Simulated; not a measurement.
## MgPd3: unfolded bands

Aim: the bands of MgPd3 unfolded onto the small cell's zone, to see what the superstructure does to them.

Method: DFT, LDA, plane-wave PAW, default files, scalar-relativistic, in the first sound run; inputs show where later runs differ.

### Step 1. The starting structure

It takes space group I4/mmm (No. 139, tetragonal). Conventional cell: a = 3.931 Å, b = 3.931 Å, c = 15.792 Å, α = 90.00°, β = 90.00°, γ = 90.00°. Nearest to Pd lie 4 Mg at 2.78 Å and 8 Pd at 2.78 to 2.79 Å. Nearest to Pd lie 8 Pd at 2.78 Å and 4 Mg at 2.80 Å. Pd has 4 Mg at 2.77 Å and 8 Pd at 2.78 to 2.79 Å nearest. Nearest to Mg lie 12 Pd at 2.77 to 2.80 Å. Farther neighbours are not listed.

### Step 2. Effective bands

The supercell folds the bands of 8 small cells together. Projecting each state on the small cell's wave vectors undoes that and gives the initial-state part of what angle-resolved photoemission maps, without matrix elements.

Contents of input.yaml:

```yaml
crystal:
  lattice:
    - [-1.9653027398, 1.9653027398, 7.8962177233]
    - [1.9653027398, -1.9653027398, 7.8962177233]
    - [1.9653027398, 1.9653027398, -7.8962177233]
  atoms:
    - { symbol: Pd, position: [0.62533074, 0.62533074, 0.0] }
    - { symbol: Pd, position: [0.37466926, 0.37466926, 0.0] }
    - { symbol: Pd, position: [0.75, 0.25, 0.5] }
    - { symbol: Pd, position: [0.25, 0.75, 0.5] }
    - { symbol: Pd, position: [0.5, 0.0, 0.5] }
    - { symbol: Pd, position: [0.0, 0.5, 0.5] }
    - { symbol: Mg, position: [0.87642897, 0.87642897, 0.0] }
    - { symbol: Mg, position: [0.12357103, 0.12357103, 0.0] }
kpoints:
  mp_grid: { grid: [12, 12, 12] }
  band_path:
    path:
      - [[0.0, 0.0, 0.0], [0.0, 0.0, 0.5], [0.25, 0.25, 0.25], [0.0, 0.5, 0.0], [0.0, 0.0, 0.0], [0.5, 0.5, -0.5], [0.265487, 0.734513, -0.265487]]
      - [[-0.265487, 0.265487, 0.265487], [0.0, 0.0, 0.0]]
      - [[0.0, 0.0, 0.5], [-0.030974, 0.030974, 0.5]]
      - [[0.5, 0.5, -0.030974], [0.5, 0.5, -0.5]]
    npoints: 5
scf:
  occupations: { method: fermi_dirac, width: 0.05 }
  n_extra_bands: 11
hamiltonian:
  xc: lda
  pseudopotentials: { kind: paw }
output:
  forces: true
  stress: true
  dos:
    projected: true
    de: 0.05
    e_range: [-30, 12]
    nscf_kmesh: { grid: [18, 18, 18] }
  fatbands: true
  eigenstates:
    kpoints:
      - [0.0, 0.0, 0.0]
      - [0.04160492, -0.04160492, 0.04160492]
      - [0.08320983, -0.08320983, 0.08320983]
      - [0.12481475, -0.12481475, 0.12481475]
      - [0.16641967, -0.16641967, 0.16641967]
      - [0.20802458, -0.20802458, 0.20802458]
      # [... 46 more points ...]
      - [0.41604933, -0.41604933, -0.41753133]
      - [0.45765417, -0.45765417, -0.45913617]
    e_range: [-9.0, 4.0]
    unfold: { supercell_matrix: [[3, 1, -2], [1, 3, -2], [-2, -2, 3]] }
```

Command:

```console
dft run input.yaml --threads 4 --pin off --max-ram 10240MiB --backend cpu --events-out ev --progress --plain --runs-dir out
```

Numbers of over 12 decimals in the logs are rounded to 6 here.

What it wrote:

```text
basis.fft_grid_basis auto: the FFT boxes are laid along the combinations [[1, 0, 1], [0, 1, 1], [0, 0, 1]] of the cell's own vectors, 3.931, 3.931 and 8.371 Å long. The dense box has 27×27×60 points. Along the cell's own vectors, as sized, it would have 60×60×60, 4.94 times as many. Of the 16 symmetry operations that the crystal satisfies within crystal.symmetry.tolerance (time reversal apart; of a slab, those that k [...]
scf.n_extra_bands = 11 over 64 filled bands (N_el = 128.0): the run solves 75 bands
Engine: dft, x86_64-unknown-linux-gnu
Pseudopotentials: kind: paw
Pseudopotential: Pd, paw, valence charge 18, recommended cutoff 420 eV (normal), Pd.paw
Pseudopotential: Mg, paw, valence charge 10, recommended cutoff 420 eV (normal), Mg.paw
Functional definition: SPW92
  exchange = slater_x
  correlation = pw_c
Crystal: 8 atoms, lattice volume = 121.994 Å³
Basis set: ecut = 420 eV, 2415 PW (Γ), FFT grids on a1+a3, a2+a3, a3
Bands: 75, of which v1, the nominal top of the filled ones, is band 64 counted from 1 (63 counted from 0)
Symmetry: 16 space group operations
Space group: I4/mmm (ITA 139), of the structure as read, at distance tolerance 5.0e-5 Å
k-points: 163 of 1728
Non-local potential: Pd, projectors of the file, l = 0: 2, l = 1: 2, l = 2: 2, l = 3: 1
Non-local potential: Mg, projectors of the file, l = 0: 3, l = 1: 2, l = 2: 1
PAW form: soft (Blöchl's): semilocal exchange-correlation on the pseudo side does not see the compensation charge
PAW frozen core: Pd, regenerated for the run's functional, and the local potential with it (the file was generated under x = pbe(κ = 0.804, μ = 0.219515), c = pbe(β = 0.066725))
PAW frozen core: Mg, regenerated for the run's functional, and the local potential with it (the file was generated under x = pbe(κ = 0.804, μ = 0.219515), c = pbe(β = 0.066725))
PAW one-centre angular grid: Pd, 590 points (default); XC on 64 Gauss nodes
PAW one-centre angular grid: Mg, 110 points (default); XC on 64 Gauss nodes
Initial density: superposition of atomic densities (neutral atoms: chi_scale 0, normalization atom), corrected by the library's trained network
Initial wavefunctions: pseudopotential atomic-orbital guess
Functional: x = slater, c = lda
SCF iter   1: F=—  HF=-44874.525580 eV  |F-HF|=—  |Δ(HF+E_count)|=         —  Δρ=1.50e-2  dr2=3.45e-1  ethr=1.77e-3  ⟨swp⟩=5.8  Hψ=43779  notcnv=0  defer=127
preconditioner: auto → Kerker (q_TF=auto, 2.750 Å⁻¹)  [metal: Δε(μ)=0.001 eV  Ē_g=7.299 eV  σ=0.050 eV  W_gap=0.01  n_scr=42 (ndim 8)  ℏωp=26.9 eV  f_vac=0.000  D(μ)=8.36/eV (n_scr^D=80)]
SCF iter   2: F=—  HF=-44874.474762 eV  |F-HF|=—  |Δ(HF+E_count)|=   5.08e-2  Δρ=6.02e-3  dr2=7.60e-2  ethr=2.70e-4  ⟨swp⟩=2.0  Hψ=15236  notcnv=0  defer=592
SCF iter   3: F=—  HF=-44874.463543 eV  |F-HF|=—  |Δ(HF+E_count)|=   1.12e-2  Δρ=1.30e-3  dr2=9.02e-3  ethr=5.94e-5  ⟨swp⟩=1.2  Hψ=11782  notcnv=0  defer=592
SCF iter   4: F=—  HF=-44874.462416 eV  |F-HF|=—  |Δ(HF+E_count)|=   1.13e-3  Δρ=4.39e-4  dr2=8.03e-4  ethr=7.04e-6  ⟨swp⟩=1.2  Hψ=11773  notcnv=0  defer=592
SCF iter   5: F=—  HF=-44874.462262 eV  |F-HF|=—  |Δ(HF+E_count)|=   1.53e-4  Δρ=1.11e-4  dr2=1.89e-5  ethr=6.27e-7  ⟨swp⟩=2.2  Hψ=15912  notcnv=0  defer=592
SCF iter   6: F=—  HF=-44874.462255 eV  |F-HF|=—  |Δ(HF+E_count)|=   7.07e-6  Δρ=3.08e-5  dr2=1.27e-6  ethr=1.48e-8  ⟨swp⟩=2.1  Hψ=18325  notcnv=0  defer=592
SCF iter   7: F=—  HF=-44874.462255 eV  |F-HF|=—  |Δ(HF+E_count)|=   4.02e-7  Δρ=8.80e-6  dr2=1.35e-7  ethr=9.89e-10  ⟨swp⟩=2.3  Hψ=19856  notcnv=0  defer=592
SCF iter   8: F=-44874.462255 eV  HF=-44874.462255 eV  |F-HF|=8.19e-9  |Δ(HF+E_count)|=   4.26e-8  Δρ=2.24e-6  dr2=1.19e-8  ethr=7.81e-11  ⟨swp⟩=8.7  Hψ=44453  notcnv=0
SCF 1 converged in 8 iterations: F = -44874.462255 eV  dr2 = 1.19e-8
  greatest PAW one-centre occupation: 1.000 electrons in one spin orbital (limit 2), on the Mg atom at site 7 (counted from 0), in its partial waves of l = 1
NSCF: frozen V_eff on 49 k-points
NSCF: frozen V_eff on 480 k-points
[...]
SCF converged after 8 iterations
Free energy (F): -44874.462255 eV
Harris-Foulkes:  -44874.462255 eV  (|F-HF|=8.19e-9)
Internal energy: -44874.395052 eV  (E = F + TS)
E sigma→0 (E₀):  -44874.428653 eV
Entropy (-TS):   -0.067203 eV (-8.400 meV/atom)
Fermi energy:    16.041823 eV
--- Per-component energies (eV) ---
  E_band       = -1690.572559
  E_kinetic    = 3241.230783
  E_local      = -14394.236106  (includes V_loc(G=0)·N_el)
  E_nonlocal   = 1529.166636
  E_hartree    = 5665.286444
  E_xc         = -1065.973660
  E_vxc        = -1345.895563  (∫ρ·V_xc dr)
  E_paw        = -22280.677551  (= ΣΔE_a)
  E_vpaw       = -2051.413098  (= ΣTr[D̂ρ^β])
  E_aug_tail   = 0.001132  (compensation charges beyond the density's cutoff)
  E_ewald      = -17573.578092
  E_core_change = 4.385361  (= ΣΔE_core)
  E_smearing   = -0.067203  (= −TS)
  E_closure    = -0.000000  (closes the sum)
  Σ components = -44874.462255   (vs F -44874.462255, Δ=0.00e0)
--- Forces (eV/Å), atoms counted from 1 ---
  atom   1  Pd     0.00000000    -0.00000000     0.03268040
  atom   2  Pd    -0.00000000    -0.00000000    -0.03268040
  atom   3  Pd     0.00000000     0.00000000     0.00000000
  atom   4  Pd    -0.00000000     0.00000000    -0.00000000
  atom   5  Pd    -0.00000000     0.00000000     0.00000000
  atom   6  Pd    -0.00000000    -0.00000000    -0.00000000
  atom   7  Mg     0.00000000    -0.00000000     0.01120222
  atom   8  Mg    -0.00000000    -0.00000000    -0.01120222
  max |Σ_I F_I| component: 5.20e-18 eV/Å
--- Stress (GPa, compression-positive) ---
       -7.954976       0.000000       0.000000
        0.000000      -7.954976      -0.000000
        0.000000      -0.000000      -8.328023
  P = ⅓ Tr σ = -8.0793 GPa (-80.793 kbar)
--- Band table (eV; the first three rows and the last of 163) ---
  k-point 0: bands = [... 60 lower, 15.5539, 15.5539, 15.6856, 16.3371, 16.4060, 18.5627, 20.2456, 20.2456, ... 7 higher]
  k-point 1: bands = [... 60 lower, 15.4230, 15.4656, 15.5944, 16.2013, 16.2156, 18.9375, 19.9178, 19.9707, ... 7 higher]
  k-point 2: bands = [... 60 lower, 15.2470, 15.3036, 15.5184, 16.0204, 16.1136, 19.0106, 19.1871, 19.4043, ... 7 higher]
  k-point 162: bands = [... 60 lower, 16.0716, 16.0716, 16.2145, 16.2920, 16.3371, 16.4060, 18.6374, 18.6374, ... 7 higher]
```

Elapsed: 59 s, on 4 threads of Intel Xeon Platinum 8488C (Sapphire Rapids), shared host; peak memory 2.1 GiB.

In the SCF lines HF is the Harris–Foulkes energy and dr2 the Hartree energy of the density residual, in eV; the loop may stop once dr2 is under the threshold and the program's other checks hold. Hψ counts applications of the Hamiltonian.

Numbers from this step:

```yaml
free_energy: -44874.4623 eV
energy_at_zero_smearing: -44874.4287 eV
smearing_term_ts: 0.06720 eV
fermi_energy: 16.04 eV
symmetry_operations: 16
pressure: -8.079 GPa
zero_of_energy: Fermi level
share_of_occupied_states_in_no_projected_shell: 0.0557 of the occupied states in the window
dos_at_the_fermi_level: 8.687 states/eV/cell
```

A(k,E), total over k along the path and E. Zero: Fermi level.

Ten even steps from '0' (0.01 eV⁻¹) to '9' (1.71 eV⁻¹), each cell a mean:
```
000001100000000000000003000000
000004000000000000000011000000
000002210000100000000140000001
000014652101100000000451012247
211136564211211122111653332365
864596235332344787646633221342
466673124655589645798543344421
756841122345676677778444332211
888721112323533787445446534321
123410001344345312454565555200
112210002489764111232223565310
233443237765433322232112676642
321378995423511233212334334589
100354333111230011013332111233
001312321000040000034221000013
003100000000013000130000000000
014000000000004100320000000000
141000000000001412400000000000
630000000000000366100000000000
200000000000000021000000000000
000000000000000000000000000000
000000000000000000000000000000
```
Columns: k along the path (Å⁻¹) from 0 to 7.16 (not evenly spaced); rows upwards: E (eV) from -8.7 to 1.88.

Electronic bands along the path, in eV, zero at the Fermi level; # counts the bands kept:

```csv
point,#28,#29,#30,#31,#32,#33,#34,#35
Γ,-0.56,-0.49,-0.49,-0.36,0.29,0.36,2.52,4.20
0.60 of the way,-0.99,-0.88,-0.25,-0.17,-0.08,-0.04,1.68,1.75
X,-0.75,-0.40,-0.21,-0.09,0.21,0.24,0.32,0.74
0.40 of the way,-0.75,-0.37,-0.32,-0.21,0.20,0.34,0.46,0.74
P,-0.76,-0.75,-0.33,-0.21,0.14,0.36,0.74,0.96
0.40 of the way,-0.99,-0.72,-0.48,-0.34,-0.26,-0.12,0.38,1.72
N,-1.30,-1.29,-0.71,-0.70,-0.58,-0.01,0.78,1.70
0.40 of the way,-0.87,-0.78,-0.70,-0.53,-0.02,0.08,0.82,1.76
Γ,-0.56,-0.49,-0.49,-0.36,0.29,0.36,2.52,4.20
0.40 of the way,-0.56,-0.33,-0.33,-0.22,0.29,0.36,1.98,3.32
M,-0.09,0.03,0.03,0.17,0.25,0.29,0.36,2.60
0.40 of the way,-0.56,-0.45,-0.31,-0.08,0.03,1.04,1.11,1.30
S,-1.29,-1.24,-0.70,-0.69,-0.67,-0.01,1.08,1.54
jump to S0,-1.29,-1.24,-0.70,-0.69,-0.67,-0.01,1.08,1.54
0.60 of the way,-0.80,-0.66,-0.56,-0.34,-0.24,0.02,2.11,2.27
Γ,-0.56,-0.49,-0.49,-0.36,0.29,0.36,2.52,4.20
jump to X,-0.75,-0.40,-0.21,-0.09,0.21,0.24,0.32,0.74
0.40 of the way,-0.75,-0.40,-0.24,-0.09,0.22,0.25,0.32,0.74
R,-0.75,-0.43,-0.36,-0.08,0.09,0.29,0.41,0.77
jump to G,-0.75,-0.43,-0.36,-0.08,0.09,0.29,0.41,0.77
0.40 of the way,-1.13,-1.04,-0.70,-0.32,-0.09,0.99,2.22,2.37
M,-0.09,0.03,0.03,0.17,0.25,0.29,0.36,2.60
```

Of the projections kept (Pd d, Mg s, not projected), the largest for each band there; the rest of the weight can lie on other orbitals:

```csv
point,#28,#29,#30,#31,#32,#33,#34,#35
Γ,Pd d 1.00,Pd d 0.96,Pd d 0.96,Pd d 1.00,Pd d 1.00,Pd d 1.00,not projected 1.00,not projected 0.96
X,Pd d 1.00,not projected 0.85,Pd d 1.00,Pd d 1.00,not projected 1.00,not projected 0.55,not projected 0.42,not projected 0.81
P,Pd d 0.76,Pd d 1.00,not projected 0.72,Pd d 1.00,not projected 0.97,Mg s 0.53,not projected 0.72,not projected 0.69
N,Pd d 1.00,Pd d 0.94,Pd d 1.00,Pd d 0.91,Pd d 0.59,Pd d 1.00,not projected 0.55,not projected 0.69
Γ,Pd d 1.00,Pd d 0.96,Pd d 0.96,Pd d 1.00,Pd d 1.00,Pd d 1.00,not projected 1.00,not projected 0.96
M,Pd d 1.00,Pd d 1.00,Pd d 1.00,not projected 0.90,not projected 0.85,Pd d 1.00,Pd d 1.00,not projected 1.00
```

Peaks of A(k,E) at the labelled points: for each region the eleven nearest the zero at most, each over 6 % of that point's highest, and the highest may be left out; weight and spread sum the levels within three half widths or 0.3 eV, so near peaks share levels. Peaks of the spectral function:

```csv
point,weight on,E (eV),A (1/eV),weight near the peak,rms spread of levels (eV)
Γ,total,-7.2,1.575,0.984,0
Γ,total,-3.96,0.754,0.706,0.212
Γ,total,-2.08,2.05,1.71,0.165
Γ,total,-0.84,1.685,1.321,0.171
X,total,-5.06,0.702,0.368,0
X,total,-4.18,2.171,1.403,0.046
X,total,-1.94,0.373,0.304,0.183
X,total,-1.62,0.358,0.305,0.187
X,total,-0.94,0.412,0.212,0.149
X,total,0.02,1.618,1.451,0.171
U,total,-4.48,0.662,0.574,0.247
U,total,-3.66,1.559,1.414,0.208
U,total,-2.8,0.449,0.163,0.115
U,total,-2.08,0.714,0.424,0.127
U,total,-0.98,1.122,1.301,0.324
U,total,-0.42,0.716,1.113,0.367
U,total,-0.06,0.545,0.528,0.207
K,total,-4.26,0.85,1.41,0.253
K,total,-3.76,1.658,1.67,0.328
K,total,-3.28,0.805,1.414,0.286
K,total,-2.48,0.524,0.588,0.289
K,total,-2.08,0.745,0.544,0.231
K,total,-1.24,1.213,1.152,0.208
K,total,0,0.487,0.272,0.102
L,total,-5.04,0.674,0.36,0.017
L,total,-4.4,0.937,0.638,0.1
L,total,-2.66,1.265,1.203,0.258
L,total,-2.26,0.873,1.198,0.305
L,total,-1.64,0.712,0.646,0.322
L,total,-1.04,0.803,0.679,0.257
L,total,-0.08,1.378,1.436,0.198
L,total,0.22,1.516,1.763,0.321
L,total,0.72,0.795,1.087,0.236
W,total,-3.98,1.167,1.143,0.28
W,total,-3.4,1.464,1.846,0.401
W,total,-2.82,0.907,1.272,0.382
W,total,-2.48,1.058,1.02,0.254
W,total,-1.22,1.023,0.738,0.209
W,total,-0.02,0.871,0.516,0
```

The DOS has structure finer than the step of the table below, so its rows give means over 1 eV, whole bins alone (the curve runs from -8.68 to 6.62 eV). Peaks (eV: height): total -4.0: 18.8, -2.6: 18.0, -1.4: 21.5, -1.0: 15.8; Pd 4d -4.0: 17.7, -2.6: 17.0, -1.4: 20.5, -1.0: 14.7; Pd 5p* -0.7: 1.17, 0.8: 1.46, 3.0: 1.66, 6.2: 2.20; Mg 3s -5.0: 1.12, -4.6: 1.12, -2.6: 0.296, 0.2: 0.473; Mg 3p* -0.7: 0.389, 0.8: 0.485, 3.0: 0.553, 6.2: 0.733.

* holds the states left over by the projection beside any projected weight of its own, shared among the starred shells. DOS against E, zero at the Fermi level; means over each step; values in states/eV/cell:

```csv
E (eV),total,Pd 4d,Pd 5p*,Mg 3s,Mg 3p*,Pd 5s
-8,0,0,0,0,0,0
-7,0.264,0.00219,0.0131,0.231,0.00411,0.0135
-6,0.912,0.0725,0.0910,0.693,0.0286,0.0272
-5,3.59,2.15,0.340,0.967,0.109,0.0249
-4,14.7,13.6,0.507,0.373,0.163,0.0376
-3,13.0,12.4,0.354,0.163,0.112,0.00494
-2,13.0,12.2,0.500,0.145,0.163,0.00206
-1,14.3,13.2,0.670,0.227,0.221,0.00312
0,5.90,4.75,0.570,0.386,0.189,0.00215
1,2.33,0.565,1.21,0.147,0.403,0.00344
2,2.13,0.290,1.32,0.0828,0.439,0.00259
3,2.14,0.184,1.45,0.0257,0.482,0.00120
4,1.92,0.106,1.34,0.0165,0.448,6.4e-4
5,1.41,0.0495,1.01,0.0108,0.337,3.4e-4
6,2.79,0.0762,1.95,0.122,0.649,0.00152
```

Sums over each group's atoms; a table of it gives point samples, which can step over narrow peaks. DOS of the group against E, zero at the Fermi level; values in states/eV:

```csv
E (eV),Pd1: Pd 4d,Pd3: Pd 4d,Pd5: Pd 4d,Mg7: Mg 3s,Pd5: Pd 5s,Pd1: Pd 5s,Pd3: Pd 5s
-7.5,0,0,0,0,0,0,0
-7.0,2.2e-4,2.6e-4,1.7e-4,0.248,0.00547,0.00529,0.00516
-6.5,0.00396,0.00403,0.00370,0.516,0.00883,0.00887,0.00859
-6.0,0.0198,0.0187,0.0185,0.701,0.00925,0.00944,0.00903
-5.5,0.0738,0.0691,0.0656,0.834,0.00846,0.00861,0.00847
-5.0,0.650,0.602,0.646,1.02,0.00807,0.00792,0.00888
-4.5,2.08,2.37,1.88,0.930,0.0113,0.00996,0.0120
-4.0,5.50,5.77,5.76,0.340,0.0189,0.0207,0.0134
-3.5,5.11,5.12,4.70,0.0984,0.00455,0.00478,0.00567
-3.0,3.24,2.81,3.84,0.139,0.00123,9.2e-4,0.00128
-2.5,4.64,4.89,4.44,0.231,0.00117,6.9e-4,0.00115
-2.0,3.34,3.55,3.15,0.110,4.9e-4,4.2e-4,6.2e-4
-1.5,5.91,5.67,6.31,0.131,9.3e-4,0.00134,9.4e-4
-1.0,4.66,4.13,3.94,0.210,0.00148,8.3e-4,6.5e-4
-0.5,2.54,2.50,2.37,0.415,0.00130,7.6e-4,4.1e-4
0.0,2.70,2.21,2.77,0.381,0.00111,8.1e-4,3.8e-4
0.5,0.201,0.151,0.197,0.251,0.00105,7.5e-4,5.1e-4
1.0,0.264,0.196,0.164,0.134,7.3e-4,0.00144,0.00169
1.5,0.136,0.136,0.106,0.126,5.7e-4,0.00101,0.00140
2.0,0.0684,0.101,0.104,0.0673,5.6e-4,7.1e-4,0.00124
2.5,0.0482,0.0772,0.0876,0.0373,4.5e-4,4.2e-4,8.8e-4
3.0,0.0655,0.0601,0.0834,0.0259,4.6e-4,4.0e-4,4.3e-4
3.5,0.0515,0.0454,0.0566,0.0208,3.8e-4,2.6e-4,2.7e-4
4.0,0.0340,0.0301,0.0369,0.0167,2.6e-4,1.8e-4,2.0e-4
4.5,0.0237,0.0214,0.0254,0.0120,1.7e-4,1.3e-4,1.3e-4
5.0,0.0148,0.0141,0.0158,0.00856,1.2e-4,7.6e-5,8.5e-5
5.5,0.0218,0.0187,0.0217,0.0403,2.6e-4,2.1e-4,2.5e-4
6.0,0.0277,0.0261,0.0256,0.147,5.0e-4,5.2e-4,7.1e-4
6.5,0.0214,0.0203,0.0193,0.114,3.4e-4,4.4e-4,6.7e-4
```

This run's widths, added to any smearing of the DOS itself: Gaussian 0.15 eV, Lorentzian 0.1 eV plus 0.03 an eV of depth. Table of intensity by binding energy, zero at the Fermi level; values in % of the maximum within 13 eV:

```csv
binding energy (eV),21.2 eV,60 eV,1486.7 eV,5950 eV,8047.8 eV
-1.0,1.14,1.14,1.14,1.15,1.16
-0.5,2.20,2.20,2.20,2.23,2.24
0.0,26.6,26.5,26.6,26.9,27.1
0.5,44.5,44.2,44.4,45.3,45.8
1.0,74.8,74.7,74.8,75.1,75.2
1.5,94.5,94.5,94.5,94.5,94.5
2.0,62.8,62.7,62.7,62.9,63.0
2.5,79.4,79.4,79.4,79.7,79.8
3.0,63.7,63.6,63.7,63.8,63.8
3.5,81.8,81.9,81.9,81.9,82.0
4.0,81.8,81.7,81.8,82.5,82.9
4.5,38.2,37.9,38.3,39.9,40.8
5.0,14.8,14.4,14.8,16.6,17.7
5.5,4.56,4.23,4.58,6.11,7.00
6.0,2.39,2.12,2.42,3.68,4.44
6.5,1.45,1.27,1.48,2.43,3.00
7.0,0.899,0.807,0.916,1.39,1.69
7.5,0.559,0.540,0.562,0.659,0.718
8.0,0.423,0.414,0.424,0.466,0.492
8.5,0.338,0.332,0.338,0.364,0.379
```

Maxima picked by a test of local sharpness, so broad peaks and shoulders can be missing; peaks within 0.45 eV of a curve's cut are left out. Valence peaks, by row:

```csv
photon energy (eV),binding energy (eV),height (% of the maximum within 13 eV),main shell,its share (%)
21.2,3.7,88.22,Pd 4d,99.68
21.2,2.6,83.11,Pd 4d,99.55
21.2,1.4,100,Pd 4d,99.68
21.2,0.15,41.93,Pd 4d,98.96
60,3.7,88.24,Pd 4d,99.88
60,2.6,83.06,Pd 4d,99.82
60,1.4,100,Pd 4d,99.89
60,0.15,41.76,Pd 4d,99.56
1487,3.7,88.25,Pd 4d,99.7
1487,2.6,83.11,Pd 4d,99.6
1487,1.4,100,Pd 4d,99.73
1487,0.15,41.91,Pd 4d,99.06
5950,3.7,88.39,Pd 4d,98.88
5950,2.6,83.33,Pd 4d,98.68
5950,1.4,100,Pd 4d,99.06
5950,0.15,42.51,Pd 4d,97.01
8048,3.7,88.51,Pd 4d,98.39
8048,2.6,83.46,Pd 4d,98.17
8048,1.4,100,Pd 4d,98.71
8048,0.15,42.83,Pd 4d,95.92
```

[end of part 1 of 3]

[Logs are printed without paths, hosts, clocks, repeated set-up lines and the standing remarks that a program may print on its own settings, such as how far it seeks lower states.]

[Hosts, paths, dates, database ids (printed as entryN), source tags and the programs' standing remarks are cut or masked in the printed files.]

[Maps of the electrostatic potential energy from the program leave out the sawtooth potential of an applied field or a dipole correction, so their vacuum need not be flat; work functions include it.]
